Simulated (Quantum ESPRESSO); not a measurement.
## LiF (Fm-3m): phonons against volume

Wanted: mode Grüneisen parameters of LiF and a free-energy fit over volumes.

Measurements to reproduce:
- volume expansion coefficient 99.6 1e-6/K and heat capacity C_P per formula unit 42 J/mol/K near room temperature (given in “High-Throughput Prediction of Finite-Temperature Properties using the Quasi-Harmonic Approximation”, 2016, arXiv:1603.06924)
- volume expansion coefficient 106.5 1e-6/K near room temperature (given in “Descriptors for thermal expansion in solids”, 2017, arXiv:1701.03966)

Calculated with Quantum ESPRESSO 7.5; DFT PBE, scalar-relativistic, plane waves, GBRV ultrasoft pseudopotentials.

**1. Set-up**

Symmetry: Fm-3m, No. 225, cubic system. The conventional cell has a = 4.028 Å, b = 4.028 Å, c = 4.028 Å, α = 90.00°, β = 90.00°, γ = 90.00°. Nearest to Li lie 6 F at 2.01 Å. Nearest to F lie 6 Li at 2.01 Å. Farther neighbours and most contacts between anions are not listed.

Structure file:

```cif
data_structure
_symmetry_space_group_name_H-M 'P 1'
_symmetry_Int_Tables_number 1
_cell_length_a 2.8482
_cell_length_b 2.8482
_cell_length_c 2.8482
_cell_angle_alpha 60.000
_cell_angle_beta 60.000
_cell_angle_gamma 60.000
_cell_volume 16.34
loop_
_atom_site_label
_atom_site_type_symbol
_atom_site_fract_x
_atom_site_fract_y
_atom_site_fract_z
_atom_site_occupancy
Li1 Li 0.00000 0.00000 0.00000 1
F2 F 0.50000 0.50000 0.50000 1
```

**2. Probe on a coarse mesh**

Before spending time, one coarse run tells the gap and the pressure of the starting cell.

probe.in

```
&CONTROL
  calculation = 'scf'
  prefix      = 'x'
  outdir      = './tmp'
  pseudo_dir  = './pseudo'
  tprnfor     = .true.
  tstress     = .true.
  verbosity   = 'high'
/
&SYSTEM
  ibrav       = 0
  nat         = 2
  ntyp        = 2
  ecutwfc     = 45.0
  ecutrho     = 270.0
  occupations = 'smearing'
  smearing    = 'gaussian'
  degauss     = 0.01
/
&ELECTRONS
  conv_thr         = 1.0d-07
  mixing_beta      = 0.7
  electron_maxstep = 100
/
ATOMIC_SPECIES
 Li      6.9400  Li.upf
 F      18.9984  F.upf
CELL_PARAMETERS angstrom
     0.000000000    2.014000000    2.014000000
     2.014000000    0.000000000    2.014000000
     2.014000000    2.014000000    0.000000000
ATOMIC_POSITIONS crystal
 Li     0.000000000   0.000000000   0.000000000
 F      0.500000000   0.500000000   0.500000000
K_POINTS automatic
 8 8 8 0 0 0
```

Started as:

```
$ OMP_NUM_THREADS=1 mpirun -n 4 pw.x -nk 4 -in probe.in > probe.out
```

What it wrote:

```text
Program PWSCF v.7.5

     This program is part of the open-source Quantum ESPRESSO suite
     for quantum simulation of materials; please cite
         "P. Giannozzi et al., J. Phys.:Condens. Matter 21 395502 (2009);
         "P. Giannozzi et al., J. Phys.:Condens. Matter 29 465901 (2017);
         "P. Giannozzi et al., J. Chem. Phys. 152 154105 (2020);
     in publications or presentations arising from this work. More details at

     Message from routine setup:
     using ibrav=0 with symmetry is DISCOURAGED, use correct ibrav instead

     G-vector sticks info
     --------------------
     sticks:   dense  smooth     PW     G-vecs:    dense   smooth      PW
     Sum         547     361    121                 8363     4573     893

     Using Slab Decomposition

     bravais-lattice index     =            0
     lattice parameter (alat)  =       5.3824  a.u.
     unit-cell volume          =     110.2567 (a.u.)^3
     number of atoms/cell      =            2
     number of atomic types    =            2
     number of electrons       =        10.00
     number of Kohn-Sham states=            9
     kinetic-energy cutoff     =      45.0000  Ry
     charge density cutoff     =     270.0000  Ry
     scf convergence threshold =      1.0E-07
     mixing beta               =       0.7000
     number of iterations used =            8  plain     mixing
     Exchange-correlation=  SLA  PW   PBX  PBC
                           (   1   4   3   4   0   0   0)

     celldm(1)=   5.382367  celldm(2)=   0.000000  celldm(3)=   0.000000
     celldm(4)=   0.000000  celldm(5)=   0.000000  celldm(6)=   0.000000

     crystal axes: (cart. coord. in units of alat)
               a(1) = (   0.000000   0.707107   0.707107 )
               a(2) = (   0.707107   0.000000   0.707107 )
               a(3) = (   0.707107   0.707107   0.000000 )

     reciprocal axes: (cart. coord. in units 2 pi/alat)
               b(1) = ( -0.707107  0.707107  0.707107 )
               b(2) = (  0.707107 -0.707107  0.707107 )
               b(3) = (  0.707107  0.707107 -0.707107 )

     PseudoPot. # 1 for Li read from file:
     ./pseudo/Li.upf
     Pseudo is Ultrasoft, Zval =  3.0
     Using radial grid of  751 points,  5 beta functions with:
                l(1) =   0
                l(2) =   0
                l(3) =   0
                l(4) =   1
                l(5) =   1
     Q(r) pseudized with 10 coefficients,  rinner =    1.150   1.150   1.150

     PseudoPot. # 2 for F  read from file:
     ./pseudo/F.upf
     Pseudo is Ultrasoft, Zval =  7.0
     Using radial grid of  799 points,  4 beta functions with:
                l(1) =   0
                l(2) =   0
                l(3) =   1
                l(4) =   1
     Q(r) pseudized with  8 coefficients,  rinner =    0.950   0.950   0.950

     atomic species   valence    mass     pseudopotential
     Li                3.00     6.94000     Li( 1.00)
     F                 7.00    18.99840     F ( 1.00)

     48 Sym. Ops., with inversion, found

                                    s                        frac. trans.

      isym =  1     identity

 cryst.   s( 1) = (     1          0          0      )
                  (     0          1          0      )
                  (     0          0          1      )

 cart.    s( 1) = (  1.0000000 -0.0000000  0.0000000 )
                  ( -0.0000000  1.0000000  0.0000000 )
                  ( -0.0000000  0.0000000  1.0000000 )

      isym =  2     180 deg rotation - cart. axis [0,0,1]

 cryst.   s( 2) = (     0          1         -1      )
                  (     1          0         -1      )
                  (     0          0         -1      )

 cart.    s( 2) = ( -1.0000000  0.0000000  0.0000000 )
                  (  0.0000000 -1.0000000  0.0000000 )
                  (  0.0000000 -0.0000000  1.0000000 )

      isym =  3     180 deg rotation - cart. axis [0,1,0]

 cryst.   s( 3) = (     0         -1          1      )
                  (     0         -1          0      )
                  (     1         -1          0      )

 cart.    s( 3) = ( -1.0000000 -0.0000000 -0.0000000 )
                  (  0.0000000  1.0000000 -0.0000000 )
                  (  0.0000000  0.0000000 -1.0000000 )

      isym =  4     180 deg rotation - cart. axis [1,0,0]

 cryst.   s( 4) = (    -1          0          0      )
                  (    -1          0          1      )
                  (    -1          1          0      )

 cart.    s( 4) = (  1.0000000  0.0000000 -0.0000000 )
                  ( -0.0000000 -1.0000000 -0.0000000 )
                  ( -0.0000000 -0.0000000 -1.0000000 )

      isym =  5     180 deg rotation - cart. axis [1,1,0]

 cryst.   s( 5) = (    -1          0          1      )
[...]
cart.    s( 5) = ( -0.0000000  1.0000000 -0.0000000 )
[...]
isym =  6     180 deg rotation - cart. axis [1,-1,0]

 cryst.   s( 6) = (     0         -1          0      )
[...]
cart.    s( 6) = (  0.0000000 -1.0000000 -0.0000000 )
[...]
isym =  7      90 deg rotation - cart. axis [0,0,-1]

 cryst.   s( 7) = (     0          1          0      )
[...]
cart.    s( 7) = (  0.0000000  1.0000000  0.0000000 )
[...]
isym =  8      90 deg rotation - cart. axis [0,0,1]

 cryst.   s( 8) = (     1          0         -1      )
[...]
cart.    s( 8) = ( -0.0000000 -1.0000000  0.0000000 )
[...]
isym =  9     180 deg rotation - cart. axis [1,0,1]

 cryst.   s( 9) = (    -1          1          0      )
[...]
cart.    s( 9) = (  0.0000000  0.0000000  1.0000000 )
[...]
isym = 10     180 deg rotation - cart. axis [-1,0,1]

 cryst.   s(10) = (     0          0         -1      )
[...]
cart.    s(10) = ( -0.0000000  0.0000000 -1.0000000 )
[...]
isym = 11      90 deg rotation - cart. axis [0,1,0]

 cryst.   s(11) = (     0          0          1      )
[...]
cart.    s(11) = ( -0.0000000 -0.0000000  1.0000000 )
[...]
isym = 12      90 deg rotation - cart. axis [0,-1,0]

 cryst.   s(12) = (     1         -1          0      )
[...]
cart.    s(12) = (  0.0000000 -0.0000000 -1.0000000 )
[...]
isym = 13     180 deg rotation - cart. axis [0,1,1]

 cryst.   s(13) = (     1          0          0      )
[...]
cart.    s(13) = ( -1.0000000  0.0000000 -0.0000000 )
[...]
20.6031

     occupation numbers
     1.0000   1.0000   1.0000   1.0000   1.0000   0.0000   0.0000   0.0000
     0.0000

          k =-0.2652-0.4419 0.4419 (   567 PWs)   bands (ev):

[...]
occupation numbers
[...]
k =-0.1768-0.3536 0.3536 (   567 PWs)   bands (ev):

[...]
occupation numbers
[...]
k =-0.0884-0.2652 0.2652 (   559 PWs)   bands (ev):

[...]
occupation numbers
[...]
k = 0.0000-0.1768 0.1768 (   559 PWs)   bands (ev):

[...]
occupation numbers
[...]
k = 0.3536 0.0000 0.0000 (   560 PWs)   bands (ev):

[...]
occupation numbers
[...]
k = 0.4419 0.0884-0.0884 (   562 PWs)   bands (ev):

[...]
occupation numbers
[...]
k =-0.1768-0.5303 0.5303 (   558 PWs)   bands (ev):

[...]
occupation numbers
[...]
k =-0.0884-0.4419 0.4419 (   562 PWs)   bands (ev):

[...]
occupation numbers
[...]
k = 0.0000-0.3536 0.3536 (   554 PWs)   bands (ev):

[...]
k = 0.5303-0.0000 0.0000 (   568 PWs)   bands (ev):

[...]
k =-0.0884-0.6187 0.6187 (   564 PWs)   bands (ev):

[...]
k = 0.0000-0.5303 0.5303 (   548 PWs)   bands (ev):

[...]
k =-0.7071 0.0000 0.0000 (   588 PWs)   bands (ev):

[...]
k = 0.3536 0.1768 0.0000 (   561 PWs)   bands (ev):

[...]
occupation numbers
[...]
k =-0.2652-0.4419 0.6187 (   560 PWs)   bands (ev):

[...]
occupation numbers
[...]
k =-0.1768-0.3536 0.5303 (   560 PWs)   bands (ev):

[...]
occupation numbers
[...]
k =-0.1768-0.5303 0.7071 (   567 PWs)   bands (ev):

[...]
occupation numbers
[...]
k =-0.0884-0.4419 0.6187 (   558 PWs)   bands (ev):

   -39.9324 -18.4650  -1.4888  -0.7536   0.1408  14.9912  16.1839  19.0511
    20.2517

     occupation numbers
     1.0000   1.0000   1.0000   1.0000   1.0000   0.0000   0.0000   0.0000
     0.0000

          k = 0.0000-0.3536 0.5303 (   561 PWs)   bands (ev):

   -39.9347 -18.5023  -1.1395  -0.9945   0.2803  14.4664  16.0836  19.5561
    20.1093

     occupation numbers
     1.0000   1.0000   1.0000   1.0000   1.0000   0.0000   0.0000   0.0000
     0.0000

          k =-0.7071 0.1768-0.0000 (   564 PWs)   bands (ev):

   -39.9305 -18.4194  -1.8755  -0.4631  -0.0297  15.7101  16.5926  18.3068
    20.5842

     occupation numbers
     1.0000   1.0000   1.0000   1.0000   1.0000   0.0000   0.0000   0.0000
     0.0000

          k =-0.7071 0.3536 0.0000 (   560 PWs)   bands (ev):

   -39.9299 -18.4329  -1.2061  -1.2061   0.0716  15.9244  15.9244  18.3021
    20.1131

     occupation numbers
     1.0000   1.0000   1.0000   1.0000   1.0000   0.0000   0.0000   0.0000
     0.0000

     the Fermi energy is     9.2922 ev

!    total energy              =     -63.36485368 Ry
     estimated scf accuracy    <       0.00000004 Ry
     smearing contrib. (-TS)   =      -0.00000000 Ry
     internal energy E=F+TS    =     -63.36485368 Ry

     The total energy is F=E-TS. E is the sum of the following terms:
     one-electron contribution =     -26.97915237 Ry
     hartree contribution      =      17.49880009 Ry
     xc contribution           =     -12.93622474 Ry
     ewald contribution        =     -40.94827666 Ry

     convergence has been achieved in   6 iterations

     Forces acting on atoms (cartesian axes, Ry/au):

     atom    1 type  1   force =     0.00000000    0.00000000   -0.00000000
     atom    2 type  2   force =    -0.00000000    0.00000000   -0.00000000
     The non-local contrib.  to forces
     atom    1 type  1   force =     0.00000000    0.00000000   -0.00000000
     atom    2 type  2   force =    -0.00000000    0.00000000    0.00000000
     The ionic contribution  to forces
     atom    1 type  1   force =     0.00000000    0.00000000    0.00000000
     atom    2 type  2   force =     0.00000000    0.00000000    0.00000000
     The local contribution  to forces
     atom    1 type  1   force =    -0.00000000   -0.00000000   -0.00000000
     atom    2 type  2   force =    -0.00000000   -0.00000000   -0.00000000
     The core correction contribution to forces
     atom    1 type  1   force =     0.00000000    0.00000000    0.00000000
     atom    2 type  2   force =     0.00000000    0.00000000    0.00000000
     The Hubbard contrib.    to forces
     atom    1 type  1   force =     0.00000000    0.00000000    0.00000000
     atom    2 type  2   force =     0.00000000    0.00000000    0.00000000
     The SCF correction term to forces
     atom    1 type  1   force =    -0.00000000    0.00000000   -0.00000000
     atom    2 type  2   force =    -0.00000000    0.00000000   -0.00000000

     Total force =     0.000000     Total SCF correction =     0.000000

     Computing stress (Cartesian axis) and pressure

          total   stress  (Ry/bohr**3)                   (kbar)     P=       21.43
   0.00014567  -0.00000000  -0.00000000           21.43       -0.00       -0.00
  -0.00000000   0.00014567  -0.00000000           -0.00       21.43       -0.00
  -0.00000000  -0.00000000   0.00014567           -0.00       -0.00       21.43

     kinetic stress (kbar)  18939.48      0.00      0.00
                                0.00  18939.48      0.00
                                0.00      0.00  18939.48

     local   stress (kbar)  -3145.59      0.00      0.00
                                0.00  -3145.59      0.00
                                0.00      0.00  -3145.59

     nonloc. stress (kbar)    145.88     -0.00      0.00
                               -0.00    145.88      0.00
                                0.00      0.00    145.88

     hartree stress (kbar)   7782.33     -0.00     -0.00
                               -0.00   7782.33      0.00
                               -0.00      0.00   7782.33

     exc-cor stress (kbar)  -5489.54     -0.00     -0.00
                               -0.00  -5489.54      0.00
                               -0.00      0.00  -5489.54

     corecor stress (kbar)      0.00      0.00      0.00
                                0.00      0.00      0.00
                                0.00      0.00      0.00

     ewald   stress (kbar) -18211.14     -0.00      0.00
                               -0.00 -18211.14      0.00
                                0.00      0.00 -18211.14

     hubbard stress (kbar)      0.00      0.00      0.00
                                0.00      0.00      0.00
                                0.00      0.00      0.00

     DFT-D   stress (kbar)      0.00      0.00      0.00
[...]
XDM     stress (kbar)      0.00      0.00      0.00
[...]
dft-nl  stress (kbar)      0.00      0.00      0.00
                                0.00      0.00      0.00
                                0.00      0.00      0.00

     TS-vdW  stress (kbar)      0.00      0.00      0.00
                                0.00      0.00      0.00
                                0.00      0.00      0.00

     MDB     stress (kbar)      0.00      0.00      0.00
                                0.00      0.00      0.00
                                0.00      0.00      0.00

     3D-RISM stress (kbar)      0.00      0.00      0.00
                                0.00      0.00      0.00
                                0.00      0.00      0.00

     Writing all to output data dir ./tmp/x.save/ :
     XML data file, charge density, pseudopotentials, collected wavefunctions

   JOB DONE.
```

Wall time 1.4 s (4 MPI ranks of Arm Neoverse V1, shared host); 5.5 s of CPU time.

This step gave:

```
volume per atom   : 8.169 Å³
pressure          : 2.143 GPa
gap on the k-mesh : 9.067 eV
```

The start is under 2.1 GPa at this level and looks like an insulator or semiconductor on this mesh.

[end of part 1 of 8]

[Logs are printed without paths, hosts, clocks, repeated set-up lines and the standing remarks that a program may print on its own settings, such as how far it seeks lower states.]

[Hosts, paths, dates, database ids (printed as entryN), source tags and the programs' standing remarks are cut or masked in the printed files.]

[A step with changed settings may run another functional than the one named; its input shows which.]

[Of the runs on displaced cells, only some may be shown.]
